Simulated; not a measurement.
# Polarisability and absorbance of two-dimensional WO2 (model structure), part 2 of 2

A sheet has no bulk dielectric constant, so the results for WO2 (model structure) are given per area. The structure is a model built here, which may or may not match a known phase.

DFT, PBE, plane-wave PAW, default files, scalar-relativistic, independent-particle optical response without local fields.

So far: The starting structure; Relaxation.

## 3. Ground state and bands

First the ground state: is it a metal or has it a gap?

This step: DFT, PBE, plane-wave PAW, default files, scalar-relativistic, ground state.

The cell differs from the one that the last finished run ended in (c 28.861 → 17.470 Å).

input.yaml

```yaml
crystal:
  lattice:
    - [2.834118549, 3.2e-09, 0.0]
    - [-1.4170592772, 2.4544186592, 0.0]
    - [0.0, 0.0, 17.47]
  atoms:
    - { symbol: W, position: [0.6666666667, 0.3333333333, 0.5] }
    - { symbol: O, position: [0.0, 0.0, 0.5707376637] }
    - { symbol: O, position: [0.0, 0.0, 0.4292623363] }
kpoints:
  mp_grid: { grid: [11, 11, 1] }
  band_path:
    path:
      - [0.0, 0.0, 0.0]
      - [0.5, 0.0, 0.0]
      - [0.33333333, 0.33333333, 0.0]
      - [0.0, 0.0, 0.0]
    npoints: 20
scf:
  occupations: { method: fermi_dirac, width: 0.05 }
  n_extra_bands: 7
hamiltonian:
  xc: pbe
  pseudopotentials: { kind: paw }
output:
  forces: true
  stress: true
  populations: true
  write_bands: true
```

Run with:

```
$ dft run input.yaml --threads 4 --pin off --max-ram 8192MiB --backend cpu --events-out ev --progress --plain --runs-dir out
```

Numbers of over 12 decimals in the logs are rounded to 6 here.

The log of the run:

```text
[...]
Crystal: 3 atoms, lattice volume = 121.523 Å³
Basis set: ecut = 420 eV, 2387 PW (Γ), exchange–correlation on 40×40×240 points (8 copies of the dense FFT grid, shifted against one another)
Bands: 20, of which v1, the nominal top of the filled ones, is band 13 counted from 1 (12 counted from 0)
Symmetry: 12 space group operations
[...]
k-points: 16 of 121 (time reversal used)
[...]
SCF iter   1: F=—  HF=-11520.529581 eV  |F-HF|=—  |Δ(HF+E_count)|=         —  Δρ=6.82e-3  dr2=7.94e-2  ethr=1.77e-3  ⟨swp⟩=8.5  Hψ=2186  notcnv=0
[...]
SCF iter   7: F=-11520.520281 eV  HF=-11520.520281 eV  |F-HF|=6.44e-10  |Δ(HF+E_count)|=   2.14e-7  Δρ=4.02e-6  dr2=8.37e-9  ethr=3.85e-10  ⟨swp⟩=14.9  Hψ=2069  notcnv=0
SCF 1 converged in 7 iterations: F = -11520.520281 eV  dr2 = 8.37e-9
[...]
NSCF: frozen V_eff on 61 k-points
SCF converged after 7 iterations
Free energy (F): -11520.520281 eV
[...]
Internal energy: -11520.520281 eV  (E = F + TS)
E sigma→0 (E₀):  -11520.520281 eV
Entropy (-TS):   -0.000000 eV (-0.000 meV/atom)
Fermi energy:    -0.102317 eV
[...]
--- Forces (eV/Å), atoms counted from 1 ---
  atom   1  W     -0.00000000    -0.00000000     0.00000000
  atom   2  O      0.00000000    -0.00000000     0.00321154
  atom   3  O     -0.00000000    -0.00000000    -0.00321154
  max |Σ_I F_I| component: 1.20e-16 eV/Å
--- Stress (GPa, compression-positive) ---
        0.014683       0.000000       0.000000
        0.000000       0.014683       0.000000
        0.000000       0.000000       0.012326
  P = ⅓ Tr σ = 0.0139 GPa (0.139 kbar)
--- Band table (eV; the first three rows and the last of 16) ---
  k-point 0: bands = [... 9 lower, -5.3233, -5.3233, -4.3540, -0.8250, 1.0770, 1.0770, 2.0274, 2.1038, ... 3 higher]
  k-point 1: bands = [... 9 lower, -5.6308, -5.4822, -4.1732, -1.1095, 1.1169, 1.2315, 1.9626, 2.3213, ... 3 higher]
  k-point 2: bands = [... 9 lower, -6.1573, -5.8695, -4.0440, -1.8464, 1.2786, 1.6129, 1.8861, 2.8607, ... 3 higher]
  k-point 15: bands = [... 9 lower, -6.1679, -5.3913, -4.6430, -2.4804, 0.7090, 3.5005, 3.6563, 4.2170, ... 3 higher]
--- Löwdin populations: 3 sites ---
  site symbol       q [e]
     0      W     12.7308
     1      O      6.5544
     2      O      6.5544
  spilling = 0.006166 (of n_electrons = 26.000000)
```

Run time: 8.8 s. Hardware: 4 threads of Arm Neoverse N1, shared host; peak memory 0.41 GiB; 25 s of CPU time.

Numbers from this step:

```
free energy                  : -11520.5203 eV
Fermi energy                 : -0.1023 eV
gap by band count            : 1.534 eV
electrons                    : 26
symmetry operations          : 12
gap on the path              : 1.370 eV
least direct gap on the path : 1.902 eV
```

There is a gap, 1.37 eV on the path, so no carriers' term is needed.

Electronic bands along the path, in eV, zero at the Fermi level; v1 is the highest filled band, c1 the lowest empty one:

```
  point     v4     v3     v2     v1    c1    c2    c3    c4
      Γ  -5.22  -5.22  -4.25  -0.72  1.18  1.18  2.13  2.21
halfway  -6.10  -5.64  -3.99  -2.31  1.64  2.00  2.15  3.44
      M  -6.79  -4.74  -4.26  -2.17  2.47  2.93  2.93  4.43
halfway  -5.81  -5.27  -4.32  -2.44  1.53  3.27  3.49  4.35
      K  -6.44  -5.16  -4.64  -2.31  0.65  3.67  3.81  4.32
halfway  -6.06  -5.46  -3.90  -2.64  1.72  2.28  2.29  3.67
      Γ  -5.22  -5.22  -4.25  -0.72  1.18  1.18  2.13  2.21
```

## 4. Spectrum

The spectrum is a sum over vertical transitions between filled and empty bands at the fixed density, so many empty bands are needed.

This step: DFT, PBE, plane-wave PAW, default files, scalar-relativistic, independent-particle optical response without local fields.

input.yaml, the sections that differ from step 3:

```yaml
kpoints:
  mp_grid: { grid: [11, 11, 1] }
scf:
  occupations: { method: fixed }
output:
  optics:
    e_range: [0, 15]
    de: 0.05
    sigma: 0.1
    nscf_kmesh: { grid: [21, 21, 1] }
    bands: { spectra_wanted_up_to: 15 }
# crystal, hamiltonian: as in step 3
```

The log of the run:

```text
[...]
Crystal: 3 atoms, lattice volume = 121.523 Å³
Basis set: ecut = 420 eV, 2387 PW (Γ)
Bands: 17, of which v1, the nominal top of the filled ones, is band 13 counted from 1 (12 counted from 0)
Symmetry: 12 space group operations
[...]
k-points: 16 of 121 (time reversal used)
[...]
SCF iter   1: F=—  HF=-11520.529162 eV  |F-HF|=—  |Δ(HF+E_count)|=         —  Δρ=6.63e-3  dr2=7.69e-2  ethr=1.77e-3  ⟨swp⟩=6.7  Hψ=1637  notcnv=0  defer=18
[...]
SCF iter  10: F=-11520.520327 eV  HF=-11520.520327 eV  |F-HF|=0.00e0  |Δ(HF+E_count)|=  1.46e-11  Δρ=1.95e-8  dr2=2.30e-13  ethr=1.00e-12  ⟨swp⟩=6.6  Hψ=917  notcnv=0
SCF 1 converged in 10 iterations: F = -11520.520327 eV  dr2 = 2.30e-13
[...]
output.optics: what the bands over the 38 summed would add to eps1, eps2 and the energy-loss function is held between a lower and an upper bound (9 Lanczos steps). eps1, eps2 and their loss function (loss_summed_bands) are given on every row as the summed bands alone make them. Along an axis, on a row where the two bounds hold the loss function to about 1 % of the greater of itself and 0.5 % of |1/eps|, its cell (loss_completed) is given, with the completed eps1 and eps2 that it is formed of (a cell that is left empty reads nan in the table and null in the record). The two bounds hold it so along every axis on all 301 rows up to 15.000 eV. [rest of the remark cut]
SCF converged after 10 iterations
Free energy (F): -11520.520327 eV
[...]
Internal energy: -11520.520327 eV  (E = F + TS)
E sigma→0 (E₀):  -11520.520327 eV
Fermi energy:    -0.824948 eV
[...]
--- Band table (eV; the first three rows and the last of 16) ---
  k-point 0: bands = [... 9 lower, -5.3232, -5.3232, -4.3540, -0.8249, 1.0770, 1.0770, 2.0275, 2.1038]
  k-point 1: bands = [... 9 lower, -5.6308, -5.4821, -4.1731, -1.1094, 1.1169, 1.2315, 1.9626, 2.3213]
  k-point 2: bands = [... 9 lower, -6.1573, -5.8694, -4.0439, -1.8464, 1.2787, 1.6129, 1.8861, 2.8607]
  k-point 15: bands = [... 9 lower, -6.1679, -5.3912, -4.6430, -2.4804, 0.7090, 3.5006, 3.6563, 4.2170]
```

It took 48 s on 4 threads; peak memory 0.75 GiB; 2.5 min of CPU time.

This step gave:

- static polarisability along x: 4.303 Å
- onset (0.5 % absorbance, or the direct gap if higher): 1.902 eV
- strongest absorbance peak: 8.914 eV
- peak absorbance: 25.15 %
- least direct gap on the mesh: 1.902 eV
- bands summed: 38
- spectra valid up to: 20.17 eV
- program's estimate of the k-sum error in Im epsilon: 0.07 %
- electrons in the f-sum: 17.00

The absorbance of the free sheet, E ∥ x or y has structure finer than the step of the table below, so its rows give means over 0.5 eV, whole bins alone (the curve runs from 0 to 15 eV). Peaks (eV: height): 4.70: 22.2, 5.15: 10.9, 5.95: 11.6, 7.70: 19.9, 8.90: 25.1.

Table of absorbance of the free sheet, E ∥ x or y by photon energy; means over each step:

```
photon energy (eV)  absorbance of the free sheet, E ∥ x or y (%)
               1.0                                             0
               1.5                                       0.00504
               2.0                                          3.29
               2.5                                          4.08
               3.0                                          6.67
               3.5                                          9.14
               4.0                                          11.1
               4.5                                          17.4
               5.0                                          10.1
               5.5                                          5.88
               6.0                                          8.72
               6.5                                          4.09
               7.0                                          7.39
               7.5                                          16.5
               8.0                                          16.9
               8.5                                          18.3
               9.0                                          20.6
               9.5                                          13.4
              10.0                                          10.2
              10.5                                          6.67
              11.0                                          5.34
              11.5                                          5.09
              12.0                                          4.22
              12.5                                          4.08
              13.0                                          3.37
              13.5                                          3.24
              14.0                                          3.14
              14.5                                          3.41
```

The Im polarisability per area, E ∥ x or y has structure finer than the step of the table below, so its rows give means over 0.5 eV, whole bins alone (the curve runs from 0 to 15 eV). Peaks (eV: height): 2.05: 3.80, 4.70: 9.72, 5.15: 3.76, 5.95: 3.49, 7.70: 5.15, 8.90: 6.08.

Table of Im polarisability per area, E ∥ x or y by photon energy; means over each step:

```
photon energy (eV)  Im polarisability per area, E ∥ x or y (Å)
               1.0                                           0
               1.5                                     0.00456
               2.0                                        2.63
               2.5                                        2.69
               3.0                                        3.74
               3.5                                        4.54
               4.0                                        4.92
               4.5                                        7.46
               5.0                                        3.65
               5.5                                        1.80
               6.0                                        2.53
               6.5                                        1.03
               7.0                                        1.83
               7.5                                        4.19
               8.0                                        4.04
               8.5                                        4.20
               9.0                                        4.68
               9.5                                        2.60
              10.0                                        1.80
              10.5                                        1.08
              11.0                                       0.808
              11.5                                       0.735
              12.0                                       0.579
              12.5                                       0.536
              13.0                                       0.422
              13.5                                       0.390
              14.0                                       0.364
              14.5                                       0.382
```

Re polarisability per area, E ∥ x or y against photon energy:

```
photon energy (eV)  Re polarisability per area, E ∥ x or y (Å)
               0.0                                        4.30
               0.5                                        4.38
               1.0                                        4.67
               1.5                                        5.43
               2.0                                        6.78
               2.5                                        4.52
               3.0                                        6.12
               3.5                                        3.73
               4.0                                        3.47
               4.5                                        2.79
               5.0                                      -0.693
               5.5                                      -0.555
               6.0                                      -0.133
               6.5                                       0.781
               7.0                                        2.61
               7.5                                        2.46
               8.0                                       0.119
               8.5                                       0.613
               9.0                                       -2.81
               9.5                                       -2.31
              10.0                                       -2.12
              10.5                                       -1.91
              11.0                                       -1.43
              11.5                                       -1.22
              12.0                                       -1.03
              12.5                                      -0.949
              13.0                                      -0.741
              13.5                                      -0.625
              14.0                                      -0.500
              14.5                                      -0.394
              15.0                                      -0.402
```

## 5. Static response with local fields

Perturbation theory gives the static response with local fields and the functional's kernel, and it needs no empty bands.

This step: DFT, PBE, plane-wave PAW, default files, scalar-relativistic, static field response by perturbation theory with local fields.

input.yaml, the sections that differ from step 4:

```yaml
crystal:
  lattice:
    - [2.834118549, 3.2e-09, 0.0]
    - [-1.4170592772, 2.4544186592, 0.0]
    - [0.0, 0.0, 17.47]
  atoms:
    - { symbol: W, position: [0.6666666667, 0.3333333333, 0.5] }
    - { symbol: O, position: [0.0, 0.0, 0.5707376637] }
    - { symbol: O, position: [0.0, 0.0, 0.4292623363] }
  periodic: [true, true, false]
dielectric: {}
# kpoints, scf, hamiltonian: as in step 4
# output: removed
```

The log of the run:

```text
[...]
Warning: crystal.symmetry: narrowed to the stabiliser of the run's FFT grids — unitary ops 12 → 6. A dielectric: run reduces its k-points by its symmetry operations and, unless it solves one direction alone, fills in the field directions that it does not solve by them, which is exact only for operations that map its FFT grids onto themselves: under any other, a row that it fills in would bear another direction's share of the grids' error, or an atom's Born charges a like atom's. Excluded: 6 operations. The run can therefore solve more perturbations, solve them on more k-points, or both, and cost more. [rest of the remark cut]
[...]
Crystal: 3 atoms, lattice volume = 199.941 Å³
Basis set: ecut = 420 eV, 3913 PW (Γ), exchange–correlation on 40×40×400 points (8 copies of the dense FFT grid, shifted against one another)
Bands: 17, of which v1, the nominal top of the filled ones, is band 13 counted from 1 (12 counted from 0)
Symmetry: 12 space group operations
k-points: 36 of 121 (irreducible under 2 space group operations, time reversal used)
[...]
SCF iter   1: F=—  HF=-11520.527883 eV  |F-HF|=—  |Δ(HF+E_count)|=         —  Δρ=5.20e-3  dr2=7.68e-2  ethr=1.77e-3  ⟨swp⟩=7.7  Hψ=4478  notcnv=0  defer=56
[...]
SCF iter  10: F=-11520.520183 eV  HF=-11520.520183 eV  |F-HF|=4.55e-11  |Δ(HF+E_count)|=  3.27e-11  Δρ=7.06e-8  dr2=7.93e-12  ethr=1.00e-12  ⟨swp⟩=11.2  Hψ=2972  notcnv=0
SCF 1 converged in 10 iterations: F = -11520.520183 eV  dr2 = 7.93e-12
[...]
DFPT response loops at Γ: preconditioner auto → none (the input reference at scf.mixing.eps_inf says where Resta's filter doesn't serve); β = 0.50; Broyden in place of MSR1
── the response to a field inside a basis, on 12×12×1 k-points: an SCF that follows is theirs, and a resumed run solves both again ──
Bands: 14, of which v1, the nominal top of the filled ones, is band 13 counted from 1 (12 counted from 0)
k-points: 42 of 144 (irreducible under 2 space group operations, time reversal used)
[...]
Eigensolver: Dense (42 Hₖ)
SCF iter   1: F=—  HF=-11520.517579 eV  |F-HF|=—  |Δ(HF+E_count)|=         —  Δρ=2.11e-4  dr2=1.64e-5  ethr=1.00e-1
[...]
SCF iter   4: F=-11520.517582 eV  HF=-11520.517582 eV  |F-HF|=1.42e-8  |Δ(HF+E_count)|=   2.00e-6  Δρ=1.08e-5  dr2=7.54e-8  ethr=3.95e-8
SCF 1 converged in 4 iterations: F = -11520.517582 eV  dr2 = 7.54e-8
[...]
SCF converged after 10 iterations
Free energy (F): -11520.520183 eV
[...]
Internal energy: -11520.520183 eV  (E = F + TS)
E sigma→0 (E₀):  -11520.520183 eV
Fermi energy:    -6.319950 eV
[...]
--- Band table (eV; the first three rows and the last of 36) ---
  k-point 0: bands = [... 9 lower, -10.8183, -10.8183, -9.8489, -6.3200, -4.4180, -4.4180, -3.4676, -3.3913]
  k-point 1: bands = [... 9 lower, -11.1259, -10.9772, -9.6681, -6.6045, -4.3782, -4.2635, -3.5324, -3.1738]
  k-point 2: bands = [... 9 lower, -11.6523, -11.3645, -9.5387, -7.3415, -4.2163, -3.8821, -3.6089, -2.6344]
  k-point 35: bands = [... 9 lower, -11.5063, -10.9208, -9.7122, -8.4723, -3.8037, -2.6716, -2.5860, -1.4590]
--- Dielectric response (ions clamped): 3 representative field directions + reference, inside a basis on a mesh of 144 k-points (Σ response iterations 15) ---
  ε∞ (high-frequency dielectric tensor):
        2.804495     0.000000     0.000000
        0.000000     2.804495     0.000000
        0.000000     0.000000     1.118668
  α∞ (the layer's polarisability for a field applied outside it; Å, Gaussian; ε∞ is over the cell's 28.743 Å):
        4.127433     0.000000     0.000000
        0.000000     4.127433     0.000000
        0.000000     0.000000     0.271430
  Born effective charges Z* (e; rows j = field, columns β = displacement):
    site 0:
         3.39909    0.00000    0.00000
         0.00000    3.39909    0.00000
         0.00000    0.00000    0.41227
    site 1:
        -1.69955   -0.00000   -0.00000
        -0.00000   -1.69955   -0.00000
        -0.00000   -0.00000   -0.20614
    site 2:
        -1.69955   -0.00000   -0.00000
        -0.00000   -1.69955   -0.00000
        -0.00000   -0.00000   -0.20614
  Z* charge neutrality: 1.287e-3 e pre-enforcement
  solved inside a basis spanned on kpoints, on 12×12×1 k-points, its susceptibility summed on 16×16×1: ε∞ is read to err by 7.8e-3, Z* by 1.6e-2 e (field_mesh: kpoints solves on kpoints); Z* is corrected for what the basis lacks
```

Run time: 96 s. Hardware: 4 threads; peak memory 0.87 GiB; 3.6 min of CPU time.

This step gave:

```
static polarisability along x : 4.127 Å
```

Polarisability per area with local fields (Å):

```
4.13 0.00 0.00
0.00 4.13 0.00
0.00 0.00 0.27
```

Diagonal elements. Born, by row:

```
atom  Z*xx (e)  Z*yy (e)  Z*zz (e)
  W1     3.399     3.399     0.412
  O2      -1.7      -1.7    -0.206
  O3      -1.7      -1.7    -0.206
```

The principal values of the polarisability per area with local fields are 0.27, 4.13 and 4.13 Å.

## 6. Results

| Item | Value |
| --- | --- |
| gap on the path | 1.37 eV |
| least direct gap on the path | 1.90 eV |
| static polarisability along x | 4.30 Å |
| onset (0.5 % absorbance, or the direct gap if higher) | 1.90 eV |
| strongest absorbance peak | 8.91 eV |
| peak absorbance | 25.2 % |
| static polarisability along x (static response with local fields) | 4.13 Å |

What this shows: At this level (PBE, independent particles) the WO2 sheet has a static in-plane polarisability of 4.30 Å (4.13 Å with local fields) and absorbs 4.4 % of green light at normal incidence. The gap is indirect (1.37 eV), so absorption without phonons can begin only at the direct gap of 1.90 eV. Lines 0.1 eV wide carry a tail of absorption under the direct gap, past the threshold already at 1.81 eV. In the base run the highest peak of the absorbance is 25.2 % of normally incident light, at 8.91 eV (E ∥ x, up to 15 eV). With local fields and the functional's kernel the static response is 4.13 against 4.30 for independent particles (-4 %). In the base spectrum excitons and phonon-assisted transitions are missing, and so are local fields; PBE gaps are as a rule too small, which pulls the onset down and the polarisability up. In the base run ε includes the program's bounded estimate of what the bands above those summed add. Spin-orbit coupling is left out although heavy atoms are present. In the base run the cell is 17.5 Å high, and the in-plane polarisability is (ε − 1) times that height over 4π; a run in another cell uses its own height.

[Logs are printed without paths, hosts, clocks, repeated set-up lines and the standing remarks that a program may print on its own settings, such as how far it seeks lower states.]

[Hosts, paths, dates, database ids (printed as entryN), source tags and the programs' standing remarks are cut or masked in the printed files.]
